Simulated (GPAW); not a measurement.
# A GW run on LiCl (Fm-3m) in GPAW, with inputs changed

Aim: change inputs of a GW run on LiCl (Fm-3m) and see what moves.

Method: LDA and many-body steps on it, plane waves, in GPAW 26.7.0.

## (1) The starting structure

It takes space group Fm-3m (No. 225, cubic). Conventional cell: a = 5.143 Å, b = 5.143 Å, c = 5.143 Å, α = 90.00°, β = 90.00°, γ = 90.00°. Nearest to Li lie 6 Cl at 2.57 Å. Nearest to Cl lie 6 Li at 2.57 Å. Farther neighbours and most contacts between anions are not listed.

Structure file:

```cif
data_structure
_symmetry_space_group_name_H-M 'P 1'
_symmetry_Int_Tables_number 1
_cell_length_a 3.6367
_cell_length_b 3.6367
_cell_length_c 3.6367
_cell_angle_alpha 60.000
_cell_angle_beta 60.000
_cell_angle_gamma 60.000
_cell_volume 34.01
loop_
_atom_site_label
_atom_site_type_symbol
_atom_site_fract_x
_atom_site_fract_y
_atom_site_fract_z
_atom_site_occupancy
Li1 Li 0.00000 0.00000 0.00000 1
Cl2 Cl 0.50000 0.50000 0.50000 1
```

The cell and positions come from the Crystallography Open Database and are kept as given unless a step says otherwise.

## (2) Base

This step: GPAW 26.7.0; G0W0 on LDA, plane waves, PAW.

G0W0 replaces the xc potential by the self-energy, built once from these orbitals. Only a window of levels is corrected, while the sums run over the empty bands that the input names.

Contents of run.py:

```python
import json
import numpy as np
from gpaw.mpi import world
from gpaw.response.g0w0 import G0W0

gw = G0W0('full.gpw',
    filename='gw',
    kpts=[0],
    bands=(2, 6),
    ecut=175,
    nbands=178,
    integrate_gamma='WS',
    ppa=True)
gw.calculate()
res = {mode: {k: v for k, v in r.items() if k != 'sigma_eskwn'}
       for mode, r in gw.all_results.items()}

if world.rank == 0:
    with open('result.json', 'w') as f:
        json.dump(res, f, default=lambda x: x.tolist())
```

Launch:

```sh
> mpirun -n 4 gpaw python run.py
```

Numbers of over 12 decimals in the logs are rounded to 6 here.

The program printed:

```text
Using integrator: PointIntegrator
FrequencyGridDescriptor(from 0.000+0.000j to 0.000+27.211j eV, 2 points)
Nonperiodic BCs:  [False False False]
Using integrator: PointIntegrator
FrequencyGridDescriptor(from 0.000+0.000j to 0.000+27.211j eV, 2 points)
Nonperiodic BCs:  [False False False]
  ___  _ _ _
 |   || | | |
 | | || | | |
 |__ ||_____|
 |___|

BZ k-points: Symmetries present (total): 48

  [... matrices ...]
216 k-points: 6 x 6 x 6 Monkhorst-Pack grid + [1/12,1/12,1/12]
16 k-points in the irreducible part of the Brillouin zone
       k-points in crystal coordinates                weights
   0:     0.00000000    0.00000000    0.00000000          1/216
   1:     0.16666667    0.16666667    0.00000000          6/216
   2:     0.16666667    0.16666667    0.16666667          8/216
   3:     0.33333333    0.16666667    0.16666667         12/216
   4:     0.33333333    0.33333333   -0.33333333         12/216
   5:     0.33333333    0.33333333    0.00000000          6/216
   6:     0.33333333    0.33333333    0.16666667         24/216
   7:     0.33333333    0.33333333    0.33333333          8/216
   8:     0.50000000    0.33333333   -0.33333333         24/216
   9:     0.50000000    0.33333333   -0.16666667         12/216
          ...
  15:     0.50000000    0.50000000    0.50000000          4/216

Distributing spins, k-points and bands (1 x 1 x 4) over 4 processes
Number of blocks: 1

Quasi particle states:
k-points (IBZ indices): [0]
Band range: (2, 6)
  [... matrices ...]
Computational parameters:
Plane wave cut-off: 175 eV
Number of bands: 178
Coulomb cutoff: None
Broadening: 0.1 eV

fxc modes: GW
Kernel: RPA
Using Godby-Needs plasmon-pole approximation:
  Fitting energy: i*E0, E0 = 1.000 Hartree
Summing all q:

Calculating screened Coulomb potential
No Coulomb truncation
FrequencyGridDescriptor(from 0.000+0.000j to 0.000+27.211j eV, 2 points)
Removing empty qpoint cache files...

Calculating chi0 body with:
    Ground state adapter containing:
    Number of spins: 1
    Number of kpoints: 216
    Number of irreducible kpoints: 16
    Number of completely occupied states: 4
    Number of partially occupied states: 4
    Occupied states memory: 0.565247 M / cpu

    Linear response parametrization:
    q_c: [1.3877787807814457e-17, 1.3877787807814457e-17, 1.3877787807814457e-17]
    Number of frequency points: 2
    Planewave cutoff: 175.0
    Number of bands: 178
    Number of planewaves: 169
    Broadening (eta): 1e-06
    comm.size: 4
    kncomm.size: 4
    blockcomm.size: 1

    Memory estimate of potentially large arrays:
        chi0_wGG: 0.871613 M / cpu
Integrating chi0 body.

Symmetries of q_c:
    Direct symmetries (Uq -> q): 48
    Indirect symmetries (TUq -> q): 0
In total 48 allowed symmetries.

  [... matrices ...]
16 groups of equivalent kpoints. 92.592593% reduction.

Integral kind: response function
Integrating chi0 head and wings.

Symmetries of q_c:
    Direct symmetries (Uq -> q): 48
    Indirect symmetries (TUq -> q): 0
In total 48 allowed symmetries.

  [... matrices ...]
16 groups of equivalent kpoints. 92.592593% reduction.

Integral kind: response function wings

Calculating chi0 body with:
    Ground state adapter containing:
    Number of spins: 1
    Number of kpoints: 216
    Number of irreducible kpoints: 16
    Number of completely occupied states: 4
    Number of partially occupied states: 4
[... the further q-points ...]

Results:
f:      Occupation numbers
eps:     KS-eigenvalues [eV]
vxc:     KS vxc [eV]
exx:     Exact exchange [eV]
sigma:   Self-energies [eV]
dsigma:  Self-energy derivatives
Z:       Renormalization factors
qp:      QP-energies [eV]

k-point 0 (0): (0.000, 0.000, 0.000)                GW
band       f     eps     vxc     exx   sigma  dsigma       Z      qp
                                                                   GW
   2   1.000   0.480 -17.216 -21.225   1.951  -0.243   0.804  -1.176
   3   1.000   0.480 -17.216 -21.225   1.951  -0.243   0.804  -1.175
   4   0.000   6.421 -11.221  -6.404  -3.528  -0.181   0.846   7.512
   5   0.000  12.096 -10.099  -4.495  -3.881  -0.194   0.837  13.539
```

It took 2 min on 4 MPI ranks of Arm Neoverse V1, shared host; peak memory 0.97 GiB; 8 min of CPU time.

This step gave:

```
G0W0 gap on the points computed              : 8.687 eV
least direct G0W0 gap on the computed points : 8.687 eV
Z at the valence top                         : 0.8044
Z at the conduction bottom                   : 0.8465
starting gap on the mesh                     : 5.941 eV
k of the valence top                         : 0, 0, 0
k of the conduction bottom                   : 0, 0, 0
```

The gap on the mesh goes from 5.94 eV to 8.69 eV, a correction of +2.75 eV.

## (3) Fit frequency of the plasmon pole

run.py: that of step 2 with these lines changed.

```diff
@@ -12,3 +12,4 @@
     integrate_gamma='WS',
-    ppa=True)
+    ppa=True,
+    E0=15.0)
 gw.calculate()
```

Launch:

```sh
> mpirun -n 4 gpaw python run.py
```

The program printed:

```text
Using integrator: PointIntegrator
FrequencyGridDescriptor(from 0.000+0.000j to 0.000+15.000j eV, 2 points)
Nonperiodic BCs:  [False False False]
Using integrator: PointIntegrator
FrequencyGridDescriptor(from 0.000+0.000j to 0.000+15.000j eV, 2 points)
Nonperiodic BCs:  [False False False]
  ___  _ _ _
 |   || | | |
 | | || | | |
 |__ ||_____|
 |___|

BZ k-points: Symmetries present (total): 48

  [... matrices ...]
216 k-points: 6 x 6 x 6 Monkhorst-Pack grid + [1/12,1/12,1/12]
16 k-points in the irreducible part of the Brillouin zone
       k-points in crystal coordinates                weights
   0:     0.00000000    0.00000000    0.00000000          1/216
   1:     0.16666667    0.16666667    0.00000000          6/216
   2:     0.16666667    0.16666667    0.16666667          8/216
[...]
9:     0.50000000    0.33333333   -0.16666667         12/216
          ...
  15:     0.50000000    0.50000000    0.50000000          4/216

Distributing spins, k-points and bands (1 x 1 x 4) over 4 processes
Number of blocks: 1

Quasi particle states:
k-points (IBZ indices): [0]
Band range: (2, 6)
  [... matrices ...]
Computational parameters:
Plane wave cut-off: 175 eV
Number of bands: 178
Coulomb cutoff: None
Broadening: 0.1 eV

fxc modes: GW
Kernel: RPA
Using Godby-Needs plasmon-pole approximation:
  Fitting energy: i*E0, E0 = 0.551 Hartree
Summing all q:

Calculating screened Coulomb potential
No Coulomb truncation
FrequencyGridDescriptor(from 0.000+0.000j to 0.000+15.000j eV, 2 points)
Removing empty qpoint cache files...

Calculating chi0 body with:
    Ground state adapter containing:
    Number of spins: 1
    Number of kpoints: 216
    Number of irreducible kpoints: 16
    Number of completely occupied states: 4
    Number of partially occupied states: 4
    Occupied states memory: 0.565247 M / cpu

    Linear response parametrization:
    q_c: [1.3877787807814457e-17, 1.3877787807814457e-17, 1.3877787807814457e-17]
    Number of frequency points: 2
    Planewave cutoff: 175.0
    Number of bands: 178
    Number of planewaves: 169
    Broadening (eta): 1e-06
    comm.size: 4
    kncomm.size: 4
    blockcomm.size: 1

    Memory estimate of potentially large arrays:
        chi0_wGG: 0.871613 M / cpu
Integrating chi0 body.

Symmetries of q_c:
    Direct symmetries (Uq -> q): 48
    Indirect symmetries (TUq -> q): 0
In total 48 allowed symmetries.

  [... matrices ...]
16 groups of equivalent kpoints. 92.592593% reduction.

Integral kind: response function
Integrating chi0 head and wings.

Symmetries of q_c:
    Direct symmetries (Uq -> q): 48
    Indirect symmetries (TUq -> q): 0
In total 48 allowed symmetries.

  [... matrices ...]
16 groups of equivalent kpoints. 92.592593% reduction.

Integral kind: response function wings

Calculating chi0 body with:
    Ground state adapter containing:
    Number of spins: 1
    Number of kpoints: 216
    Number of irreducible kpoints: 16
    Number of completely occupied states: 4
    Number of partially occupied states: 4
[... the further q-points ...]

Results:
f:      Occupation numbers
eps:     KS-eigenvalues [eV]
vxc:     KS vxc [eV]
exx:     Exact exchange [eV]
sigma:   Self-energies [eV]
dsigma:  Self-energy derivatives
Z:       Renormalization factors
qp:      QP-energies [eV]

k-point 0 (0): (0.000, 0.000, 0.000)                GW
band       f     eps     vxc     exx   sigma  dsigma       Z      qp
                                                                   GW
   2   1.000   0.480 -17.216 -21.225   2.040  -0.257   0.795  -1.086
   3   1.000   0.480 -17.216 -21.225   2.040  -0.257   0.795  -1.086
   4   0.000   6.421 -11.221  -6.404  -3.468  -0.190   0.840   7.555
   5   0.000  12.096 -10.099  -4.495  -3.816  -0.202   0.832  13.584
```

The job ended after 2 min (4 MPI ranks; peak memory 0.98 GiB; 8.1 min of CPU time).

Numbers from this step:

| Property | Result |
| --- | --- |
| G0W0 gap on the points computed | 8.641 eV |
| least direct G0W0 gap on the computed points | 8.641 eV |
| Z at the valence top | 0.7955 |
| Z at the conduction bottom | 0.8401 |
| starting gap on the mesh | 5.941 eV |
| k of the valence top | 0, 0, 0 |
| k of the conduction bottom | 0, 0, 0 |

Against G0W0 in GPAW (6×6×6 mesh, 178 bands, screening to 175 eV, Godby-Needs plasmon pole), the gap moves by −0.046 eV.

## (4) Wider window of levels

run.py: that of step 3 with these lines changed.

```diff
@@ -8,3 +8,3 @@
     kpts=[0],
-    bands=(2, 6),
+    bands=(0, 8),
     ecut=175,
@@ -12,4 +12,3 @@
     integrate_gamma='WS',
-    ppa=True,
-    E0=15.0)
+    ppa=True)
 gw.calculate()
```

Launch:

```sh
> mpirun -n 4 gpaw python run.py
```

The program printed:

```text
Using integrator: PointIntegrator
FrequencyGridDescriptor(from 0.000+0.000j to 0.000+27.211j eV, 2 points)
Nonperiodic BCs:  [False False False]
Using integrator: PointIntegrator
FrequencyGridDescriptor(from 0.000+0.000j to 0.000+27.211j eV, 2 points)
Nonperiodic BCs:  [False False False]
  ___  _ _ _
 |   || | | |
 | | || | | |
 |__ ||_____|
 |___|

BZ k-points: Symmetries present (total): 48

  [... matrices ...]
216 k-points: 6 x 6 x 6 Monkhorst-Pack grid + [1/12,1/12,1/12]
16 k-points in the irreducible part of the Brillouin zone
[...]
sigma:   Self-energies [eV]
dsigma:  Self-energy derivatives
Z:       Renormalization factors
qp:      QP-energies [eV]

k-point 0 (0): (0.000, 0.000, 0.000)                GW
band       f     eps     vxc     exx   sigma  dsigma       Z      qp
                                                                   GW
   0   1.000 -12.845 -17.769 -27.111   7.737  -0.990   0.503 -13.652
   1   1.000   0.480 -17.216 -21.225   1.951  -0.243   0.804  -1.176
   2   1.000   0.480 -17.216 -21.225   1.951  -0.243   0.804  -1.176
[...]
6   0.000  12.096 -10.099  -4.495  -3.881  -0.194   0.837  13.539
   7   0.000  12.096 -10.099  -4.495  -3.881  -0.194   0.837  13.539
```

It took 2.6 min on 4 MPI ranks; peak memory 1 GiB.

Numbers from this step:

| Property | Result |
| --- | --- |
| G0W0 gap on the points computed | 8.687 eV |
| least direct G0W0 gap on the computed points | 8.687 eV |
| starting gap on the mesh | 5.941 eV |
| k of the valence top | 0, 0, 0 |
| k of the conduction bottom | 0, 0, 0 |

Against G0W0 in GPAW (6×6×6 mesh, 178 bands, screening to 175 eV, Godby-Needs plasmon pole), the gap moves by +0.000 eV.

## (5) Fewer bands

run.py: that of step 4 with these lines changed.

```diff
@@ -8,5 +8,5 @@
     kpts=[0],
-    bands=(0, 8),
+    bands=(2, 6),
     ecut=175,
-    nbands=178,
+    nbands=14,
     integrate_gamma='WS',
```

Launch:

```sh
> mpirun -n 4 gpaw python run.py
```

The program printed:

```text
Using integrator: PointIntegrator
FrequencyGridDescriptor(from 0.000+0.000j to 0.000+27.211j eV, 2 points)
Nonperiodic BCs:  [False False False]
Using integrator: PointIntegrator
FrequencyGridDescriptor(from 0.000+0.000j to 0.000+27.211j eV, 2 points)
Nonperiodic BCs:  [False False False]
  ___  _ _ _
 |   || | | |
 | | || | | |
 |__ ||_____|
 |___|

BZ k-points: Symmetries present (total): 48

  [... matrices ...]
216 k-points: 6 x 6 x 6 Monkhorst-Pack grid + [1/12,1/12,1/12]
16 k-points in the irreducible part of the Brillouin zone
       k-points in crystal coordinates                weights
   0:     0.00000000    0.00000000    0.00000000          1/216
   1:     0.16666667    0.16666667    0.00000000          6/216
   2:     0.16666667    0.16666667    0.16666667          8/216
[...]
9:     0.50000000    0.33333333   -0.16666667         12/216
          ...
  15:     0.50000000    0.50000000    0.50000000          4/216

Distributing spins, k-points and bands (1 x 1 x 4) over 4 processes
Number of blocks: 1

Quasi particle states:
k-points (IBZ indices): [0]
Band range: (2, 6)
  [... matrices ...]
Computational parameters:
Plane wave cut-off: 175 eV
Number of bands: 14
Coulomb cutoff: None
Broadening: 0.1 eV

fxc modes: GW
Kernel: RPA
Using Godby-Needs plasmon-pole approximation:
  Fitting energy: i*E0, E0 = 1.000 Hartree
Summing all q:

Calculating screened Coulomb potential
No Coulomb truncation
FrequencyGridDescriptor(from 0.000+0.000j to 0.000+27.211j eV, 2 points)
Removing empty qpoint cache files...

Calculating chi0 body with:
    Ground state adapter containing:
    Number of spins: 1
    Number of kpoints: 216
    Number of irreducible kpoints: 16
    Number of completely occupied states: 4
    Number of partially occupied states: 4
    Occupied states memory: 0.565247 M / cpu

    Linear response parametrization:
    q_c: [1.3877787807814457e-17, 1.3877787807814457e-17, 1.3877787807814457e-17]
    Number of frequency points: 2
    Planewave cutoff: 175.0
    Number of bands: 14
    Number of planewaves: 169
    Broadening (eta): 1e-06
    comm.size: 4
    kncomm.size: 4
    blockcomm.size: 1

    Memory estimate of potentially large arrays:
        chi0_wGG: 0.871613 M / cpu
Integrating chi0 body.

Symmetries of q_c:
    Direct symmetries (Uq -> q): 48
    Indirect symmetries (TUq -> q): 0
In total 48 allowed symmetries.

  [... matrices ...]
16 groups of equivalent kpoints. 92.592593% reduction.

Integral kind: response function
Integrating chi0 head and wings.

Symmetries of q_c:
    Direct symmetries (Uq -> q): 48
    Indirect symmetries (TUq -> q): 0
In total 48 allowed symmetries.

  [... matrices ...]
16 groups of equivalent kpoints. 92.592593% reduction.

Integral kind: response function wings

Calculating chi0 body with:
    Ground state adapter containing:
    Number of spins: 1
    Number of kpoints: 216
    Number of irreducible kpoints: 16
    Number of completely occupied states: 4
    Number of partially occupied states: 4
[... the further q-points ...]

Results:
f:      Occupation numbers
eps:     KS-eigenvalues [eV]
vxc:     KS vxc [eV]
exx:     Exact exchange [eV]
sigma:   Self-energies [eV]
dsigma:  Self-energy derivatives
Z:       Renormalization factors
qp:      QP-energies [eV]

k-point 0 (0): (0.000, 0.000, 0.000)                GW
band       f     eps     vxc     exx   sigma  dsigma       Z      qp
                                                                   GW
   2   1.000   0.480 -17.216 -21.225   3.044  -0.234   0.811  -0.302
   3   1.000   0.480 -17.216 -21.225   3.045  -0.234   0.811  -0.302
   4   0.000   6.421 -11.221  -6.404  -2.749  -0.168   0.856   8.192
   5   0.000  12.096 -10.099  -4.495  -2.510  -0.165   0.859  14.753
```

Elapsed: 17 s, on 4 MPI ranks; peak memory 0.87 GiB.

This step gave:

```
G0W0 gap on the points computed              : 8.493 eV
least direct G0W0 gap on the computed points : 8.493 eV
Z at the valence top                         : 0.8106
Z at the conduction bottom                   : 0.8560
starting gap on the mesh                     : 5.941 eV
k of the valence top                         : 0, 0, 0
k of the conduction bottom                   : 0, 0, 0
```

[end of part 1 of 2]

[Paths, hosts, dates, memory and timing lines, banners, echoed tables and standing remarks are left out of the program output.]

[Logs are printed without paths, hosts, clocks, repeated set-up lines and the standing remarks that a program may print on its own settings, such as how far it seeks lower states.]

[Runs of the session that timed out or met a known fault of the program may be left out.]

[Hosts, paths, dates, database ids (printed as entryN), source tags and the programs' standing remarks are cut or masked in the printed files.]
